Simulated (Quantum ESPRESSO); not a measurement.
# The valence band of TiS2 as photoemission sees it, part 7 of 11

Aim: the valence spectrum of TiS2 from He I to hard X-rays, and which orbitals make each feature.

Quantum ESPRESSO 7.5; DFT, PBE, plane waves, ultrasoft GBRV pseudopotentials, scalar-relativistic (the session's first sound run).

So far. Step 5 (The base run: bands): On this path the gap is indirect, 0.01 eV, with the valence top at Γ and the conduction bottom at L. The least direct gap is 0.43 eV. Step 6 (With a Hubbard U: self-consistent run): At this level the gap is 0.65 eV on the k-mesh of the self-consistent run, which can miss the band edges.

## 8. Projected DOS and spectra

Level of this step: DFT, PBE+U, plane waves, ultrasoft GBRV pseudopotentials, scalar-relativistic (Quantum ESPRESSO).

projwfc.x splits the states by atom and shell, which the spectra need, since each shell has its own cross section.

Input file projwfc.in:

```
&projwfc
  prefix = 'pes'
  outdir = './tmp'
  filpdos = 'pes'
  ngauss = 0
  degauss = 0.00735
  DeltaE = 0.05
  Emin = -20.62
  Emax = 19.38
/
```

Started as:

```bash
$ OMP_NUM_THREADS=1 mpirun -n 4 projwfc.x -nk 4 -in projwfc.in > projwfc.out
```

The log of the run:

```text
[banner, memory and clock lines left out]
Program PROJWFC v.7.5 starts

          URL

     ./tmp/pes.save/

     IMPORTANT: XC functional enforced from input :
     Exchange-correlation= PBE
                           (   1   4   3   4   0   0   0)
     Any further DFT definition will be discarded
     Please, verify this is what you really want

     G-vector sticks info

     Check: negative core charge=   -0.000003

     negative rho (up, down):  5.121E-03 0.000E+00

     Gaussian broadening (read from input): ngauss,degauss=   0    0.007350

     Calling projwave ....

  Problem Sizes
  natomwfc =           54
  nbnd     =           58
  nkstot   =          138
  npwx     =         5361
  nkb      =          162

     Atomic states used for projection
     (read from pseudopotential files):

     state #   1: atom   1 (Ti ), wfc  1 (l=0 m= 1)
     state #   2: atom   1 (Ti ), wfc  2 (l=1 m= 1)
     state #   3: atom   1 (Ti ), wfc  2 (l=1 m= 2)
     state #   4: atom   1 (Ti ), wfc  2 (l=1 m= 3)
     state #   5: atom   1 (Ti ), wfc  3 (l=0 m= 1)
     state #   6: atom   1 (Ti ), wfc  4 (l=2 m= 1)
     state #   7: atom   1 (Ti ), wfc  4 (l=2 m= 2)
     state #   8: atom   1 (Ti ), wfc  4 (l=2 m= 3)
     state #   9: atom   1 (Ti ), wfc  4 (l=2 m= 4)
     state #  10: atom   1 (Ti ), wfc  4 (l=2 m= 5)
     state #  11: atom   2 (Ti ), wfc  1 (l=0 m= 1)
     state #  12: atom   2 (Ti ), wfc  2 (l=1 m= 1)
     state #  13: atom   2 (Ti ), wfc  2 (l=1 m= 2)
     state #  14: atom   2 (Ti ), wfc  2 (l=1 m= 3)
     state #  15: atom   2 (Ti ), wfc  3 (l=0 m= 1)
     state #  16: atom   2 (Ti ), wfc  4 (l=2 m= 1)
[...]
state #  23: atom   3 (Ti ), wfc  2 (l=1 m= 2)
     state #  24: atom   3 (Ti ), wfc  2 (l=1 m= 3)
     state #  25: atom   3 (Ti ), wfc  3 (l=0 m= 1)
     state #  26: atom   3 (Ti ), wfc  4 (l=2 m= 1)
     state #  27: atom   3 (Ti ), wfc  4 (l=2 m= 2)
     state #  28: atom   3 (Ti ), wfc  4 (l=2 m= 3)
     state #  29: atom   3 (Ti ), wfc  4 (l=2 m= 4)
     state #  30: atom   3 (Ti ), wfc  4 (l=2 m= 5)
     state #  31: atom   4 (S  ), wfc  1 (l=0 m= 1)
     state #  32: atom   4 (S  ), wfc  2 (l=1 m= 1)
     state #  33: atom   4 (S  ), wfc  2 (l=1 m= 2)
     state #  34: atom   4 (S  ), wfc  2 (l=1 m= 3)
     state #  35: atom   5 (S  ), wfc  1 (l=0 m= 1)
     state #  36: atom   5 (S  ), wfc  2 (l=1 m= 1)
     state #  37: atom   5 (S  ), wfc  2 (l=1 m= 2)
     state #  38: atom   5 (S  ), wfc  2 (l=1 m= 3)
     state #  39: atom   6 (S  ), wfc  1 (l=0 m= 1)
     state #  40: atom   6 (S  ), wfc  2 (l=1 m= 1)
     state #  41: atom   6 (S  ), wfc  2 (l=1 m= 2)
     state #  42: atom   6 (S  ), wfc  2 (l=1 m= 3)
     state #  43: atom   7 (S  ), wfc  1 (l=0 m= 1)
     state #  44: atom   7 (S  ), wfc  2 (l=1 m= 1)
     state #  45: atom   7 (S  ), wfc  2 (l=1 m= 2)
     state #  46: atom   7 (S  ), wfc  2 (l=1 m= 3)
     state #  47: atom   8 (S  ), wfc  1 (l=0 m= 1)
     state #  48: atom   8 (S  ), wfc  2 (l=1 m= 1)
     state #  49: atom   8 (S  ), wfc  2 (l=1 m= 2)
     state #  50: atom   8 (S  ), wfc  2 (l=1 m= 3)
     state #  51: atom   9 (S  ), wfc  1 (l=0 m= 1)
     state #  52: atom   9 (S  ), wfc  2 (l=1 m= 1)
     state #  53: atom   9 (S  ), wfc  2 (l=1 m= 2)
     state #  54: atom   9 (S  ), wfc  2 (l=1 m= 3)

 k =   0.0000000000  0.0000000000  0.0000000000
==== e(   1) =   -51.63349 eV ====
     psi = 0.979*[#  11]+0.007*[#  40]+0.007*[#  48]+0.002*[#  15]+0.002*[#  39]
          +0.002*[#  47]
    |psi|^2 = 1.000
==== e(   2) =   -51.63306 eV ====
     psi = 0.979*[#   1]+0.007*[#  36]+0.007*[#  44]+0.002*[#   5]+0.002*[#  35]
          +0.002*[#  43]
    |psi|^2 = 1.000
==== e(   3) =   -51.62861 eV ====
     psi = 0.979*[#  21]+0.007*[#  32]+0.007*[#  52]+0.002*[#  25]+0.002*[#  31]
          +0.002*[#  51]
    |psi|^2 = 1.000
==== e(   4) =   -27.81489 eV ====
     psi = 0.757*[#  12]+0.234*[#   2]+0.003*[#  39]+0.003*[#  47]
    |psi|^2 = 1.000
==== e(   5) =   -27.81486 eV ====
     psi = 0.757*[#   2]+0.234*[#  12]+0.003*[#  35]+0.003*[#  43]
    |psi|^2 = 1.000
==== e(   6) =   -27.80990 eV ====
     psi = 0.991*[#  22]+0.004*[#  31]+0.004*[#  51]
    |psi|^2 = 1.000
==== e(   7) =   -27.77452 eV ====
     psi = 0.499*[#  13]+0.499*[#  14]
    |psi|^2 = 1.000
==== e(   8) =   -27.77452 eV ====
     psi = 0.499*[#  13]+0.499*[#  14]
    |psi|^2 = 1.000
==== e(   9) =   -27.77423 eV ====
     psi = 0.499*[#   3]+0.499*[#   4]
    |psi|^2 = 1.000
==== e(  10) =   -27.77423 eV ====
     psi = 0.499*[#   3]+0.499*[#   4]
    |psi|^2 = 1.000
==== e(  11) =   -27.76952 eV ====
     psi = 0.499*[#  23]+0.499*[#  24]
    |psi|^2 = 1.000
==== e(  12) =   -27.76952 eV ====
     psi = 0.499*[#  23]+0.499*[#  24]
    |psi|^2 = 1.000
==== e(  13) =    -6.60594 eV ====
     psi = 0.142*[#   5]+0.139*[#  35]+0.133*[#  15]+0.132*[#  47]+0.118*[#  43]
          +0.110*[#  39]+0.075*[#  25]+0.068*[#  31]+0.067*[#  51]+0.003*[#   1]
          +0.003*[#  11]+0.002*[#  21]+0.002*[#  44]+0.002*[#  40]
    |psi|^2 = 1.000
==== e(  14) =    -6.48578 eV ====
     psi = 0.268*[#  25]+0.247*[#  51]+0.245*[#  31]+0.052*[#  35]+0.046*[#  47]
          +0.038*[#   5]+0.033*[#  15]+0.022*[#  43]+0.018*[#  39]+0.007*[#  21]
          +0.007*[#  32]+0.007*[#  52]+0.003*[#  44]+0.003*[#  40]+0.001*[#   1]

    |psi|^2 = 1.000
==== e(  15) =    -6.47039 eV ====
     psi = 0.180*[#  39]+0.176*[#  15]+0.169*[#  43]+0.163*[#   5]+0.145*[#  47]
          +0.132*[#  35]+0.007*[#  48]+0.007*[#  36]+0.005*[#  11]+0.004*[#   1]
          +0.004*[#  40]+0.003*[#  44]+0.002*[#  31]+0.001*[#  51]
    |psi|^2 = 1.000
==== e(  16) =    -5.28513 eV ====
     psi = 0.272*[#  43]+0.264*[#  39]+0.223*[#  35]+0.213*[#  47]+0.004*[#  36]
          +0.004*[#  48]+0.003*[#   2]+0.003*[#  12]+0.002*[#  51]+0.002*[#  32]
          +0.001*[#  52]
    |psi|^2 = 0.996
[...]
psi = 0.343*[#  31]+0.342*[#  51]+0.093*[#  47]+0.082*[#  35]+0.064*[#  39]
          +0.053*[#  43]+0.005*[#  22]+0.003*[#  40]+0.003*[#  44]+0.002*[#  52]
          +0.002*[#  32]+0.001*[#  12]
[...]
psi = 0.176*[#  35]+0.175*[#  47]+0.172*[#  43]+0.170*[#  39]+0.147*[#  31]
          +0.147*[#  51]+0.003*[#   2]+0.003*[#  12]+0.002*[#  22]
[...]
psi = 0.154*[#  36]+0.152*[#  48]+0.131*[#  44]+0.129*[#  40]+0.109*[#  32]
          +0.108*[#  52]+0.037*[#   6]+0.037*[#  16]+0.028*[#  26]+0.013*[#   5]
          +0.013*[#  15]+0.012*[#  39]+0.012*[#  43]+0.010*[#  25]+0.010*[#  35]
          +0.010*[#  47]+0.008*[#  51]+0.008*[#  31]+0.003*[#   1]+0.003*[#  11]
          +0.003*[#  21]
[...]
psi = 0.499*[#  23]+0.499*[#  24]
[...]
+0.002*[#   1]+0.002*[#  40]+0.002*[#  44]
[...]
+0.003*[#  11]+0.003*[#   1]+0.003*[#  21]
[...]
+0.136*[#  51]+0.003*[#   2]+0.003*[#  12]+0.002*[#  22]
[...]
+0.002*[#  21]
[...]
+0.002*[#  11]
[...]
+0.003*[#  21]
[...]
+0.007*[#  53]+0.007*[#  54]+0.004*[#  27]+0.004*[#  28]
[...]
+0.001*[#   5]+0.001*[#  15]
[...]
+0.037*[#  53]+0.037*[#  54]
[...]
+0.037*[#  53]+0.037*[#  54]
[...]
+0.059*[#  37]+0.059*[#  38]
[...]
+0.003*[#  39]+0.003*[#  47]+0.003*[#  43]
[...]
+0.005*[#  39]+0.004*[#  31]+0.004*[#  51]
[...]
+0.002*[#  31]+0.002*[#  51]+0.001*[#  40]
[...]
psi = 0.002*[#  25]
[...]
+0.005*[#   6]+0.005*[#  16]+0.005*[#  26]
[...]
k =   0.0000000000  0.0000000000 -0.0948866161
[...]
psi = 0.769*[#  12]+0.222*[#   2]+0.003*[#  39]+0.003*[#  47]
[...]
psi = 0.769*[#   2]+0.221*[#  12]+0.003*[#  35]+0.003*[#  43]
[...]
psi = 0.991*[#  22]+0.004*[#  31]+0.004*[#  51]
[...]
psi = 0.499*[#  13]+0.499*[#  14]
[...]
psi = 0.499*[#  13]+0.499*[#  14]
[...]
psi = 0.499*[#   3]+0.499*[#   4]
[...]
+0.003*[#  11]+0.003*[#   1]+0.003*[#  21]
[...]
+0.023*[#  18]+0.001*[#  29]+0.001*[#  30]
[...]
+0.023*[#  18]+0.001*[#  29]+0.001*[#  30]
[...]
+0.002*[#  25]+0.001*[#  39]+0.001*[#  47]
[...]
psi = 0.003*[#  15]+0.002*[#   5]+0.001*[#  47]+0.001*[#  35]
[...]
k =   0.0000000000  0.0641500299  0.0000000000
[...]
psi = 0.776*[#  12]+0.215*[#   2]+0.003*[#  39]+0.003*[#  47]
[...]
psi = 0.776*[#   2]+0.215*[#  12]+0.003*[#  35]+0.003*[#  43]
[...]
psi = 0.991*[#  22]+0.003*[#  31]+0.003*[#  51]
[...]
psi = 0.001*[#  37]+0.001*[#  38]+0.001*[#  49]+0.001*[#  50]
[...]
psi = 0.013*[#  25]+0.003*[#  51]+0.003*[#  31]
[...]
k =   0.0000000000  0.0641500299  0.0474433080
[...]
psi = 0.783*[#  12]+0.208*[#   2]+0.003*[#  39]+0.003*[#  47]
[...]
psi = 0.783*[#   2]+0.207*[#  12]+0.003*[#  35]+0.003*[#  43]
[...]
psi = 0.991*[#  22]+0.003*[#  31]+0.003*[#  51]
[...]
psi = 0.498*[#  23]+0.498*[#  24]
[...]
psi = 0.498*[#  23]+0.498*[#  24]
[...]
psi = 0.004*[#  25]+0.001*[#  31]+0.001*[#  51]
[...]
k =   0.0000000000  0.0641500299 -0.0948866161
[...]
psi = 0.773*[#  12]+0.217*[#   2]+0.003*[#  39]+0.003*[#  47]
[...]
psi = 0.773*[#   2]+0.217*[#  12]+0.003*[#  35]+0.003*[#  43]
[...]
psi = 0.991*[#  22]+0.003*[#  31]+0.003*[#  51]
[...]
psi = 0.498*[#  13]+0.498*[#  14]
[...]
psi = 0.498*[#   3]+0.498*[#   4]
[...]
psi = 0.498*[#  13]+0.498*[#  14]
[...]
psi = 0.498*[#   3]+0.498*[#   4]
[...]
psi = 0.498*[#  23]+0.498*[#  24]
[...]
psi = 0.498*[#  23]+0.498*[#  24]
[...]
+0.002*[#  31]+0.001*[#  36]
[...]
+0.001*[#   1]
[...]
+0.003*[#  21]
[...]
+0.026*[
[... cut ...]
[...]
+0.004*[#  15]+0.003*[#  25]
[...]
+0.003*[#   5]+0.003*[#  15]
[...]
+0.001*[#   7]+0.001*[#  28]
[...]
+0.002*[#  11]+0.001*[#  26]
[...]
+0.001*[#  40]+0.001*[#  44]+0.001*[#  31]+0.001*[#  51]
[...]
+0.002*[#  49]+0.002*[#  50]+0.001*[#  32]+0.001*[#  52]
[...]
+0.001*[#   6]+0.001*[#  16]
[...]
k =  -0.2222222222 -0.4490502093  0.0474433080
[...]
+0.002*[#  15]
[...]
+0.002*[#   5]
[...]
+0.002*[#  25]
[...]
+0.002*[#  47]
[...]
+0.001*[#  49]+0.001*[#  50]+0.001*[#  40]+0.001*[#  48]
[...]
+0.001*[#  45]+0.001*[#  46]+0.001*[#  36]+0.001*[#  44]
[...]
+0.001*[#  53]+0.001*[#  54]+0.001*[#  32]+0.001*[#  52]
[...]
+0.002*[#  23]+0.002*[#  24]
[...]
+0.001*[#  14]+0.001*[#  23]+0.001*[#  24]
[...]
+0.004*[#  20]+0.003*[#  29]+0.003*[#  30]
[...]
+0.001*[#  48]+0.001*[#  40]+0.001*[#  44]+0.001*[#  52]
[...]
+0.001*[#  52]+0.001*[#  36]+0.001*[#  44]+0.001*[#  48]
[...]
+0.001*[#  16]+0.001*[#  31]+0.001*[#  51]
[...]
+0.001*[#  19]+0.001*[#  20]+0.001*[#   6]
[...]
psi = 0.084*[#  45]+0.084*[#  46]+0.081*[#  41]+0.081*[#  42]+0.052*[#  37]
[...]
+0.001*[#   3]+0.001*[#   4]+0.001*[#  13]+0.001*[#  14]
    |psi|^2 = 0.980
==== e(  23) =     2.92410 eV ====
     psi = 0.083*[#  33]+0.083*[#  34]+0.083*[#  53]+0.083*[#  54]+0.049*[#  41]
[...]
+0.001*[#  23]+0.001*[#  24]+0.001*[#  22]
    |psi|^2 = 0.979
==== e(  24) =     3.07884 eV ====
     psi = 0.068*[#  41]+0.068*[#  42]+0.067*[#  45]+0.067*[#  46]+0.061*[#  49]
[...]
+0.001*[#  13]+0.001*[#  14]
    |psi|^2 = 0.976
==== e(  25) =     3.88566 eV ====
     psi = 0.109*[#  37]+0.109*[#  38]+0.097*[#  49]+0.097*[#  50]+0.081*[#  45]
[...]
+0.001*[#  39]+0.001*[#  47]+0.001*[#  36]
    |psi|^2 = 0.981
==== e(  26) =     3.91089 eV ====
     psi = 0.111*[#  53]+0.111*[#  54]+0.110*[#  33]+0.110*[#  34]+0.049*[#  41]
[...]
+0.001*[#  10]+0.001*[#  31]+0.001*[#  51]
    |psi|^2 = 0.978
==== e(  27) =     3.98091 eV ====
     psi = 0.067*[#  53]+0.067*[#  54]+0.067*[#  33]+0.067*[#  34]+0.061*[#  49]
[...]
+0.004*[#  10]
    |psi|^2 = 0.979
==== e(  28) =     4.13946 eV ====
     psi = 0.137*[#  44]+0.135*[#  40]+0.135*[#  36]+0.133*[#  48]+0.103*[#  32]
[...]
+0.005*[#  49]+0.005*[#  50]+0.004*[#   7]+0.004*[#   8]+0.004*[#  17]
          +0.004*[#  18]+0.004*[#  27]+0.004*[#  28]+0.004*[#  35]+0.004*[#  39]
          +0.004*[#  43]+0.004*[#  47]+0.003*[#  31]+0.003*[#  51]+0.001*[#   5]
          +0.001*[#  15]
    |psi|^2 = 0.979
==== e(  29) =     4.33921 eV ====
     psi = 0.070*[#  45]+0.070*[#  46]+0.068*[#  41]+0.068*[#  42]+0.058*[#  37]
          +0.058*[#  38]+0.055*[#  49]+0.055*[#  50]+0.049*[#  53]+0.049*[#  54]
          +0.048*[#  33]+0.048*[#  34]+0.038*[#   7]+0.038*[#   8]+0.036*[#  17]
          +0.036*[#  18]+0.029*[#  27]+0.029*[#  28]+0.013*[#  40]+0.013*[#  44]
          +0.009*[#  32]+0.008*[#  52]+0.007*[#  48]+0.006*[#  36]+0.002*[#  43]
          +0.002*[#  35]+0.002*[#  39]+0.002*[#  47]+0.001*[#  16]+0.001*[#  31]
          +0.001*[#   6]+0.001*[#  51]+0.001*[#  26]
    |psi|^2 = 0.982
==== e(  30) =     4.36954 eV ====
     psi = 0.110*[#  52]+0.107*[#  32]+0.101
```

The job ended after 5.8 s (4 MPI ranks of Arm Neoverse V1, shared host; 25 s of CPU time).

Numbers from this step:

* zero of energy: valence-band maximum
* gap from the DOS mesh: 0.648 eV
* share of occupied states in no projected shell: 0.0118 of the occupied states in the window

This run's widths, added to any smearing of the DOS itself: Gaussian 0.15 eV, Lorentzian 0.1 eV plus 0.08 an eV of depth. The intensity by binding energy, zero at the valence-band maximum; values in % of the maximum within 13 eV:

| binding energy (eV) | 21.2 eV | 40.8 eV | 1486.7 eV | 5414.7 eV | 5950 eV |
| --- | --- | --- | --- | --- | --- |
| -1 | 0.898 | 0.693 | 0.868 | 0.446 | 0.431 |
| 0 | 3.94 | 2.30 | 3.31 | 1.25 | 1.18 |
| 1 | 28.5 | 16.9 | 22.4 | 7.64 | 7.11 |
| 2 | 43.6 | 30.4 | 33.5 | 12.3 | 11.6 |
| 3 | 78.2 | 76.6 | 47.2 | 16.3 | 15.2 |
| 4 | 48.1 | 33.5 | 39.9 | 16.8 | 16.0 |
| 5 | 16.3 | 11.0 | 14.8 | 7.12 | 6.86 |
| 6 | 2.41 | 1.88 | 2.89 | 1.78 | 1.74 |
| 7 | 0.999 | 0.968 | 2.12 | 1.66 | 1.64 |
| 8 | 0.569 | 0.779 | 2.48 | 2.23 | 2.22 |
| 9 | 0.373 | 0.890 | 3.81 | 3.64 | 3.64 |
| 10 | 0.264 | 1.50 | 7.65 | 7.54 | 7.54 |
| 11 | - | 4.41 | 24.4 | 24.3 | 24.3 |
| 12 | - | 17.5 | 99.1 | 99.1 | 99.1 |
| 13 | - | 6.92 | 43.2 | 43.5 | 43.5 |
| 14 | - | 2.19 | 13.6 | 13.7 | 13.7 |
| 15 | - | 0.876 | 5.10 | 5.10 | 5.10 |

Maxima picked by a test of local sharpness, so broad peaks and shoulders can be missing; peaks within 0.45 eV of a curve's cut are left out. Valence peaks, by row:

| photon energy (eV) | binding energy (eV) | height (% of the maximum within 13 eV) | main shell | its share (%) |
| --- | --- | --- | --- | --- |
| 21.2 | 4.105 | 50.38 | S 3p | 74.09 |
| 21.2 | 2.805 | 100 | S 3p | 53.36 |
| 21.2 | 1.555 | 46.35 | S 3p | 79.41 |
| 40.8 | 12.01 | 17.56 | S 3s | 70.82 |
| 40.8 | 4.105 | 34.41 | Ti 3d | 68.61 |
| 40.8 | 2.805 | 100 | Ti 3d | 85.22 |
| 1487 | 12.06 | 100 | S 3s | 98.08 |
| 1487 | 4.105 | 41.71 | S 3p | 79.3 |
| 1487 | 2.805 | 58.9 | S 3p | 80.27 |
| 1487 | 1.555 | 36.85 | S 3p | 88.47 |
| 5415 | 12.06 | 100 | S 3s | 98.56 |
| 5415 | 4.105 | 17.33 | S 3p | 58.05 |
| 5415 | 2.805 | 19.98 | S 3p | 71.98 |
| 5415 | 1.555 | 12.9 | S 3p | 76.88 |
| 5950 | 12.06 | 100 | S 3s | 98.56 |
| 5950 | 4.105 | 16.47 | S 3p | 55.88 |
| 5950 | 2.805 | 18.65 | S 3p | 70.55 |
| 5950 | 1.555 | 12.03 | S 3p | 75.4 |

Spectra as before, but with a recipe of its own (widths, and in some runs the light), which changes peak heights and what is resolved: Gaussian 0.15 eV, Lorentzian 0.1 eV plus 0.08 times the binding energy, unpolarised light, analyser at 60°, Fermi edge at 300 K; some photon energies differ too.

(Continued in part 8 of 11.)

[Logs are printed without paths, hosts, clocks, repeated set-up lines and the standing remarks that a program may print on its own settings, such as how far it seeks lower states.]

[Hosts, paths, dates, database ids (printed as entryN), source tags and the programs' standing remarks are cut or masked in the printed files.]

[Maps of the electrostatic potential energy from the unnamed code leave out the sawtooth potential of an applied field or a dipole correction, so their vacuum need not be flat; work functions include it.]

[Peak lists hold at most the 14 tallest peaks of each spectrum; further lines can be left out.]
